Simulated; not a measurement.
## MnF2: parallel and opposed starts

Does MnF2 prefer parallel or opposed moments?

Main program and level: unnamed code; PBE with U = 4 eV on Mn d; plane-wave spin-polarised DFT, collinear, default PAW files, self-consistent single point.

Report form: the programs' logs are mostly left out.

In doubt: warnings of the run leave room for a lower electronic state (step 2), so energies may not be the lowest and differences between runs may mislead.

### 1. Set-up

The structure is tetragonal, space group P4_2/mnm (No. 136). The conventional cell has a = 4.874 Å, b = 4.874 Å, c = 3.311 Å, α = 90.00°, β = 90.00°, γ = 90.00°. Nearest to Mn lie 6 F at 2.10 to 2.13 Å. Nearest to F lie 3 Mn at 2.10 to 2.13 Å. Farther neighbours and most contacts between anions are not listed.

### 2. Start 1: ferro ++

A self-consistent run from these starting moments shows which magnetic state they lead to.

All moments start parallel, the simplest order.

File input.yaml:

```yaml
crystal:
  lattice:
    - [4.8738, 0.0, 0.0]
    - [0.0, 4.8738, 0.0]
    - [0.0, 0.0, 3.3107]
  atoms:
    - { symbol: Mn, position: [0.0, 0.0, 0.0], spin: 4.5 }
    - { symbol: Mn, position: [0.5, 0.5, 0.5], spin: 4.5 }
    - { symbol: F, position: [0.3053, 0.3053, 0.0] }
    - { symbol: F, position: [0.1947, 0.8053, 0.5] }
    - { symbol: F, position: [0.6947, 0.6947, 0.0] }
    - { symbol: F, position: [0.8053, 0.1947, 0.5] }
magnetization:
  spin_polarized: true
kpoints:
  mp_grid: { grid: [6, 6, 10] }
hamiltonian:
  xc: pbe
  hubbard: { sites: [{ species: Mn, l: d, u_eff: 4.0 }] }
scf:
  occupations: { method: fermi_dirac, width: 0.02 }
checkpoint:
  write: ground.run
  compress: false
  write_wavefunctions: false
  write_every: 100000
```

On the command line:

```console
> dft run input.yaml --threads 4 --pin off --max-ram 8192MiB --backend cpu --events-out ev --progress --plain --runs-dir out
```

Run time: 4.6 s. Hardware: 4 threads of Intel Xeon 6975P-C (Granite Rapids), shared host; peak memory 0.66 GiB.

Site moment by atom:

```
atom  site moment (μB)
 Mn1              4.24
 Mn2              4.24
  F3              0.07
  F4              0.07
  F5              0.07
  F6              0.07
```

The run ends ferromagnetic, with moments up to 4.24 μB.

### 3. Run 2 (antiferro +−)

Now an order with opposed moments, at the same cutoff and smearing.

The shells start from the occupation matrices of the lowest run so far, in the hope that the orders share one orbital state.

File input.yaml:

```yaml
crystal:
  lattice:
    - [4.8738, 0.0, 0.0]
    - [0.0, 4.8738, 0.0]
    - [0.0, 0.0, 3.3107]
  atoms:
    - { symbol: Mn, position: [0.0, 0.0, 0.0], spin: 4.5 }
    - { symbol: Mn, position: [0.5, 0.5, 0.5], spin: -4.5 }
    - { symbol: F, position: [0.3053, 0.3053, 0.0] }
    - { symbol: F, position: [0.1947, 0.8053, 0.5] }
    - { symbol: F, position: [0.6947, 0.6947, 0.0] }
    - { symbol: F, position: [0.8053, 0.1947, 0.5] }
magnetization:
  spin_polarized: true
kpoints:
  mp_grid: { grid: [6, 6, 10] }
hamiltonian:
  xc: pbe
  hubbard:
    occupation_matrices:
      a0_more:
        matrix:
          - [0.9973, 0.0, 0.0, 0.0, 0.0011]
          - [0.0, 0.9971, 0.0009, 0.0, 0.0]
          - [0.0, 0.0009, 0.9971, 0.0, 0.0]
          - [0.0, 0.0, 0.0, 0.998, 0.0]
          - [0.0011, 0.0, 0.0, 0.0, 0.996]
      a0_less:
        matrix:
          - [0.0364, 0.0, 0.0, 0.0, -0.0247]
          - [0.0, 0.0441, -0.0213, 0.0, 0.0]
          - [0.0, -0.0213, 0.0441, 0.0, 0.0]
          - [0.0, 0.0, 0.0, 0.0209, 0.0]
          - [-0.0247, 0.0, 0.0, 0.0, 0.0504]
      a1_more:
        matrix:
          - [0.9973, 0.0, 0.0, 0.0, -0.0011]
          - [0.0, 0.9971, -0.0009, 0.0, 0.0]
          - [0.0, -0.0009, 0.9971, 0.0, 0.0]
          - [0.0, 0.0, 0.0, 0.998, 0.0]
          - [-0.0011, 0.0, 0.0, 0.0, 0.996]
      a1_less:
        matrix:
          - [0.0364, 0.0, 0.0, 0.0, 0.0247]
          - [0.0, 0.0441, 0.0213, 0.0, 0.0]
          - [0.0, 0.0213, 0.0441, 0.0, 0.0]
          - [0.0, 0.0, 0.0, 0.0209, 0.0]
          - [0.0247, 0.0, 0.0, 0.0, 0.0504]
    sites:
      - { site: 0, l: d, u_eff: 4.0, starting_ns: [{ spin: up, occupation_matrix: a0_more }, { spin: down, occupation_matrix: a0_less }] }
      - { site: 1, l: d, u_eff: 4.0, starting_ns: [{ spin: up, occupation_matrix: a1_less }, { spin: down, occupation_matrix: a1_more }] }
scf:
  occupations: { method: fermi_dirac, width: 0.02 }
  lower_state_search: "off"
checkpoint:
  write: ground.run
  compress: false
  write_wavefunctions: false
  write_every: 100000
```

Elapsed: 4.4 s, on 4 threads; peak memory 0.73 GiB.

Site moment by atom:

```
atom  site moment (μB)
 Mn1              4.23
 Mn2             -4.23
  F3             -0.02
  F4              0.02
  F5             -0.02
  F6              0.02
```

The run ends antiferromagnetic, with moments up to 4.23 μB, 6.71 meV an atom below the first run in free energy.

### 4. Order 3, typed as antiferro q=(1/2,1/2,1/2) +−+−

Wavevectors q are in fractions of the reciprocal vectors of the first cell as typed.

The shells start from the occupation matrices of the lowest run so far, in the hope that the orders share one orbital state.

This order needs a doubled cell of 12 atoms.

File input.yaml:

```yaml
crystal:
  lattice:
    - [9.7476, 0.0, 0.0]
    - [4.8738, 4.8738, 0.0]
    - [4.8738, 0.0, 3.3107]
  atoms:
    - { symbol: Mn, position: [0.0, 0.0, 0.0], spin: 4.5 }
    - { symbol: Mn, position: [0.5, 0.0, 0.0], spin: -4.5 }
    - { symbol: Mn, position: [0.75, 0.5, 0.5], spin: 4.5 }
    - { symbol: Mn, position: [0.25, 0.5, 0.5], spin: -4.5 }
    - { symbol: F, position: [0.0, 0.3053, 0.0] }
    - { symbol: F, position: [0.5, 0.3053, 0.0] }
    - { symbol: F, position: [0.4447, 0.8053, 0.5] }
    - { symbol: F, position: [0.9447, 0.8053, 0.5] }
    - { symbol: F, position: [0.0, 0.6947, 0.0] }
    - { symbol: F, position: [0.5, 0.6947, 0.0] }
    - { symbol: F, position: [0.0553, 0.1947, 0.5] }
    - { symbol: F, position: [0.5553, 0.1947, 0.5] }
magnetization:
  spin_polarized: true
kpoints:
  mp_grid: { grid: [6, 6, 12] }
hamiltonian:
  xc: pbe
  hubbard:
    occupation_matrices:
      a0_more:
        matrix:
          - [0.9969, 0.0, 0.0, 0.0, 0.0016]
          - [0.0, 0.9969, 0.0011, 0.0, 0.0]
          - [0.0, 0.0011, 0.9969, 0.0, 0.0]
          - [0.0, 0.0, 0.0, 0.998, 0.0]
          - [0.0016, 0.0, 0.0, 0.0, 0.9957]
      a0_less:
        matrix:
          - [0.0393, 0.0, 0.0, 0.0, -0.026]
          - [0.0, 0.0459, -0.0212, 0.0, 0.0]
          - [0.0, -0.0212, 0.0459, 0.0, 0.0]
          - [0.0, 0.0, 0.0, 0.0214, 0.0]
          - [-0.026, 0.0, 0.0, 0.0, 0.0521]
      a1_more:
        matrix:
          - [0.9969, 0.0, 0.0, 0.0, -0.0016]
          - [0.0, 0.9969, -0.0011, 0.0, 0.0]
          - [0.0, -0.0011, 0.9969, 0.0, 0.0]
          - [0.0, 0.0, 0.0, 0.998, 0.0]
          - [-0.0016, 0.0, 0.0, 0.0, 0.9957]
      a1_less:
        matrix:
          - [0.0393, 0.0, 0.0, 0.0, 0.026]
          - [0.0, 0.0459, 0.0212, 0.0, 0.0]
          - [0.0, 0.0212, 0.0459, 0.0, 0.0]
          - [0.0, 0.0, 0.0, 0.0214, 0.0]
          - [0.026, 0.0, 0.0, 0.0, 0.0521]
    sites:
      - { site: 0, l: d, u_eff: 4.0, starting_ns: [{ spin: up, occupation_matrix: a0_more }, { spin: down, occupation_matrix: a0_less }] }
      - { site: 1, l: d, u_eff: 4.0, starting_ns: [{ spin: up, occupation_matrix: a0_less }, { spin: down, occupation_matrix: a0_more }] }
      - { site: 2, l: d, u_eff: 4.0, starting_ns: [{ spin: up, occupation_matrix: a1_more }, { spin: down, occupation_matrix: a1_less }] }
      - { site: 3, l: d, u_eff: 4.0, starting_ns: [{ spin: up, occupation_matrix: a1_less }, { spin: down, occupation_matrix: a1_more }] }
scf:
  occupations: { method: fermi_dirac, width: 0.02 }
  lower_state_search: "off"
checkpoint:
  write: ground.run
  compress: false
  write_wavefunctions: false
  write_every: 100000
```

Wall time 12 s (4 threads); peak memory 1.4 GiB; 48 s of CPU time.

Site moment by atom:

```
atom  site moment (μB)
 Mn1              4.23
 Mn2             -4.23
 Mn3              4.23
 Mn4             -4.23
  F5              0.02
  F6             -0.02
  F7              0.02
  F8             -0.02
  F9              0.02
 F10             -0.02
 F11              0.02
 F12             -0.02
```

The run ends antiferromagnetic, with moments up to 4.23 μB, 3.59 meV an atom below the first run in free energy.

### 5. Start 4: antiferro q=(0,1/2,0) +−+−

To compare like with like, the orbital state of the lowest run so far is carried over.

This order needs a doubled cell of 12 atoms.

This run holds the same structure in another cell (a 9.748 → 4.874 Å, b 6.893 → 9.748 Å, c 5.892 → 3.311 Å, α 54.2 → 90.0°, β 34.2 → 90.0°, γ 45.0 → 90.0°).

input.yaml, the sections that differ from step 4:

```yaml
crystal:
  lattice:
    - [4.8738, 0.0, 0.0]
    - [0.0, 9.7476, 0.0]
    - [0.0, 0.0, 3.3107]
  atoms:
    - { symbol: Mn, position: [0.0, 0.0, 0.0], spin: 4.5 }
    - { symbol: Mn, position: [0.0, 0.5, 0.0], spin: -4.5 }
    - { symbol: Mn, position: [0.5, 0.25, 0.5], spin: 4.5 }
    - { symbol: Mn, position: [0.5, 0.75, 0.5], spin: -4.5 }
    - { symbol: F, position: [0.3053, 0.15265, 0.0] }
    - { symbol: F, position: [0.3053, 0.65265, 0.0] }
    - { symbol: F, position: [0.1947, 0.40265, 0.5] }
    - { symbol: F, position: [0.1947, 0.90265, 0.5] }
    - { symbol: F, position: [0.6947, 0.34735, 0.0] }
    - { symbol: F, position: [0.6947, 0.84735, 0.0] }
    - { symbol: F, position: [0.8053, 0.09735, 0.5] }
    - { symbol: F, position: [0.8053, 0.59735, 0.5] }
kpoints:
  mp_grid: { grid: [6, 3, 10] }
# magnetization, hamiltonian, scf, checkpoint: as in step 4
```

It took 14 s on 4 threads; peak memory 1.2 GiB.

The run ends antiferromagnetic, with moments up to 4.23 μB, 3.49 meV an atom below the first run in free energy.

### 6. Run 5 (antiferro q=(0,1/2,1/2) +−+−)

The shells start from the occupation matrices of the lowest run so far, in the hope that the orders share one orbital state.

The cell is doubled to 12 atoms to hold this order.

This run holds the same structure in another cell (c 3.311 → 5.892 Å, α 90.0 → 34.2°).

Edit input.yaml of step 5 so:

```diff
@@ -4,3 +4,3 @@
     - [0.0, 9.7476, 0.0]
-    - [0.0, 0.0, 3.3107]
+    - [0.0, 4.8738, 3.3107]
   atoms:
@@ -8,12 +8,12 @@
     - { symbol: Mn, position: [0.0, 0.5, 0.0], spin: -4.5 }
-    - { symbol: Mn, position: [0.5, 0.25, 0.5], spin: 4.5 }
-    - { symbol: Mn, position: [0.5, 0.75, 0.5], spin: -4.5 }
+    - { symbol: Mn, position: [0.5, 0.0, 0.5], spin: 4.5 }
+    - { symbol: Mn, position: [0.5, 0.5, 0.5], spin: -4.5 }
     - { symbol: F, position: [0.3053, 0.15265, 0.0] }
     - { symbol: F, position: [0.3053, 0.65265, 0.0] }
-    - { symbol: F, position: [0.1947, 0.40265, 0.5] }
-    - { symbol: F, position: [0.1947, 0.90265, 0.5] }
+    - { symbol: F, position: [0.1947, 0.15265, 0.5] }
+    - { symbol: F, position: [0.1947, 0.65265, 0.5] }
     - { symbol: F, position: [0.6947, 0.34735, 0.0] }
     - { symbol: F, position: [0.6947, 0.84735, 0.0] }
-    - { symbol: F, position: [0.8053, 0.09735, 0.5] }
-    - { symbol: F, position: [0.8053, 0.59735, 0.5] }
+    - { symbol: F, position: [0.8053, 0.84735, 0.5] }
+    - { symbol: F, position: [0.8053, 0.34735, 0.5] }
 magnetization:
@@ -21,3 +21,3 @@
 kpoints:
-  mp_grid: { grid: [6, 3, 10] }
+  mp_grid: { grid: [6, 6, 9] }
 hamiltonian:
```

Elapsed: 15 s, on 4 threads; peak memory 2.2 GiB; 59 s of CPU time.

The run ends antiferromagnetic, with moments up to 4.23 μB, 3.67 meV an atom below the first run in free energy.

### 7. Run 6 (antiferro q=(0,0,1/2) +−+−)

To compare like with like, the orbital state of the lowest run so far is carried over.

This order needs a doubled cell of 12 atoms.

This run holds the same structure in another cell (b 9.748 → 4.874 Å, c 5.892 → 6.621 Å, α 34.2 → 90.0°).

input.yaml, the sections that differ from step 6:

```yaml
crystal:
  lattice:
    - [4.8738, 0.0, 0.0]
    - [0.0, 4.8738, 0.0]
    - [0.0, 0.0, 6.6214]
  atoms:
    - { symbol: Mn, position: [0.0, 0.0, 0.0], spin: 4.5 }
    - { symbol: Mn, position: [0.0, 0.0, 0.5], spin: -4.5 }
    - { symbol: Mn, position: [0.5, 0.5, 0.25], spin: 4.5 }
    - { symbol: Mn, position: [0.5, 0.5, 0.75], spin: -4.5 }
    - { symbol: F, position: [0.3053, 0.3053, 0.0] }
    - { symbol: F, position: [0.3053, 0.3053, 0.5] }
    - { symbol: F, position: [0.1947, 0.8053, 0.25] }
    - { symbol: F, position: [0.1947, 0.8053, 0.75] }
    - { symbol: F, position: [0.6947, 0.6947, 0.0] }
    - { symbol: F, position: [0.6947, 0.6947, 0.5] }
    - { symbol: F, position: [0.8053, 0.1947, 0.25] }
    - { symbol: F, position: [0.8053, 0.1947, 0.75] }
kpoints:
  mp_grid: { grid: [6, 6, 5] }
# magnetization, hamiltonian, scf, checkpoint: as in step 6
```

Elapsed: 13 s, on 4 threads; peak memory 1 GiB.

The run ends antiferromagnetic, with moments up to 4.23 μB, 3.67 meV an atom below the first run in free energy.

### 8. Start 7: ferro ++

The same order again, its shells started from the orbital state of the lowest run.

File input.yaml:

```yaml
crystal:
  lattice:
    - [4.8738, 0.0, 0.0]
    - [0.0, 4.8738, 0.0]
    - [0.0, 0.0, 3.3107]
  atoms:
    - { symbol: Mn, position: [0.0, 0.0, 0.0], spin: 4.5 }
    - { symbol: Mn, position: [0.5, 0.5, 0.5], spin: 4.5 }
    - { symbol: F, position: [0.3053, 0.3053, 0.0] }
    - { symbol: F, position: [0.1947, 0.8053, 0.5] }
    - { symbol: F, position: [0.6947, 0.6947, 0.0] }
    - { symbol: F, position: [0.8053, 0.1947, 0.5] }
magnetization:
  spin_polarized: true
kpoints:
  mp_grid: { grid: [6, 6, 10] }
hamiltonian:
  xc: pbe
  hubbard:
    occupation_matrices:
      a0_more:
        matrix:
          - [0.9969, 0.0, 0.0, 0.0, 0.0016]
          - [0.0, 0.9969, 0.0011, 0.0, 0.0]
          - [0.0, 0.0011, 0.9969, 0.0, 0.0]
          - [0.0, 0.0, 0.0, 0.998, 0.0]
          - [0.0016, 0.0, 0.0, 0.0, 0.9957]
      a0_less:
        matrix:
          - [0.0393, 0.0, 0.0, 0.0, -0.026]
          - [0.0, 0.0459, -0.0212, 0.0, 0.0]
          - [0.0, -0.0212, 0.0459, 0.0, 0.0]
          - [0.0, 0.0, 0.0, 0.0214, 0.0]
          - [-0.026, 0.0, 0.0, 0.0, 0.0521]
      a1_more:
        matrix:
          - [0.9969, 0.0, 0.0, 0.0, -0.0016]
          - [0.0, 0.9969, -0.0011, 0.0, 0.0]
          - [0.0, -0.0011, 0.9969, 0.0, 0.0]
          - [0.0, 0.0, 0.0, 0.998, 0.0]
          - [-0.0016, 0.0, 0.0, 0.0, 0.9957]
      a1_less:
        matrix:
          - [0.0393, 0.0, 0.0, 0.0, 0.026]
          - [0.0, 0.0459, 0.0212, 0.0, 0.0]
          - [0.0, 0.0212, 0.0459, 0.0, 0.0]
          - [0.0, 0.0, 0.0, 0.0214, 0.0]
          - [0.026, 0.0, 0.0, 0.0, 0.0521]
    sites:
      - { site: 0, l: d, u_eff: 4.0, starting_ns: [{ spin: up, occupation_matrix: a0_more }, { spin: down, occupation_matrix: a0_less }] }
      - { site: 1, l: d, u_eff: 4.0, starting_ns: [{ spin: up, occupation_matrix: a1_more }, { spin: down, occupation_matrix: a1_less }] }
scf:
  occupations: { method: fermi_dirac, width: 0.02 }
  lower_state_search: "off"
checkpoint:
  write: ground.run
  compress: false
  write_wavefunctions: false
  write_every: 100000
```

Run time: 5.9 s. Hardware: 4 threads; peak memory 0.64 GiB.

The run ends ferromagnetic, with moments up to 4.24 μB.

It ends on the same state as the earlier run of this order.

### 9. Ranking

Lowest of the starts tried; no proof of the ground state. Ranking, by row:

```
                   typed order        final state  order kept  energy over the lowest (meV an atom)  energy (meV a magnetic atom)  largest moment (μB)  net moment (μB a cell)  atoms
                  antiferro +-  antiferromagnetic         yes                                     0                             0                4.226                       0      6
  antiferro q=(0,1/2,1/2) +-+-  antiferromagnetic         yes                                 3.046                         9.139                 4.23                       0     12
    antiferro q=(0,0,1/2) +-+-  antiferromagnetic         yes                                 3.048                         9.143                 4.23                       0     12
antiferro q=(1/2,1/2,1/2) +-+-  antiferromagnetic         yes                                 3.125                         9.375                 4.23                       0     12
    antiferro q=(0,1/2,0) +-+-  antiferromagnetic         yes                                  3.22                         9.659                4.232                       0     12
                      ferro ++      ferromagnetic         yes                                 6.714                         20.14                4.238                      10      6
```

### 10. Against a Heisenberg model

Couplings from a run on the lowest state (constrained moments), the nearest shells, then any above a tenth of the largest J:

```
 pair  distance (Å)  mean J (meV)  range within the shell (meV)
Mn–Mn          3.31         0.580                             0
Mn–Mn          3.82         -1.86                             0
Mn–Mn          4.87       0.00496                             0
Mn–Mn          5.89       -0.0168                             0
Mn–Mn          6.04       0.00194                             0
Mn–Mn          6.62       -0.0201                             0
Mn–Mn          6.89       -0.0127                         0.028
Mn–Mn          7.65       0.00405                             0
```

With E = −Σ J e·e over ordered pairs, summed pair by pair out to 11.47 Å, the orders cost (meV a magnetic atom):

```
                   typed order  self-consistent  from the couplings
                  antiferro +-              0.0                 0.0
  antiferro q=(0,1/2,1/2) +-+-              9.1                17.0
    antiferro q=(0,0,1/2) +-+-              9.1                17.0
antiferro q=(1/2,1/2,1/2) +-+-              9.4                17.3
    antiferro q=(0,1/2,0) +-+-              9.7                14.7
                      ferro ++             20.1                29.7
```

### 11. What came out

```yaml
lowest_state_found: antiferromagnetic (typed antiferro +−)
largest_site_moment_in_that_state: 4.23 μB
net_moment_a_cell_in_that_state: 0 μB
next_state: antiferromagnetic, 9.14 meV a magnetic atom higher
```

What this shows: Of the runs that finished, the antiferromagnetic state from the start «antiferro +−» lies lowest, with moments up to 4.23 μB, 9.1 meV a magnetic atom below the next, another antiferromagnetic state. The moments on Mn change by no more than 1 % between the orders, so they keep their size. The couplings rank the orders otherwise than the self-consistent runs; why was not tested.

**Limits.** The k meshes of the cells are not all equivalent, which blurs small differences. Only 6 distinct end states were reached, which is no proof of the ground state: further patterns and wavevectors are not in the ranking. The cell is a database entry; whether it is the phase that this substance takes at low temperature was not checked, so the results belong to this structure alone. The program's own search for lower states was off in the run that this rests on.

[Logs and program files are shortened in this print: banners, set-up blocks, solver, clock and traceback lines can be left out without a mark of their own.]

[Logs are printed without paths, hosts, clocks, repeated set-up lines and the standing remarks that a program may print on its own settings, such as how far it seeks lower states.]

[Hosts, paths, dates, database ids (printed as entryN), source tags and the programs' standing remarks are cut or masked in the printed files.]

[Where a cell is said to come from a database of computed structures, the database is the Materials Project.]
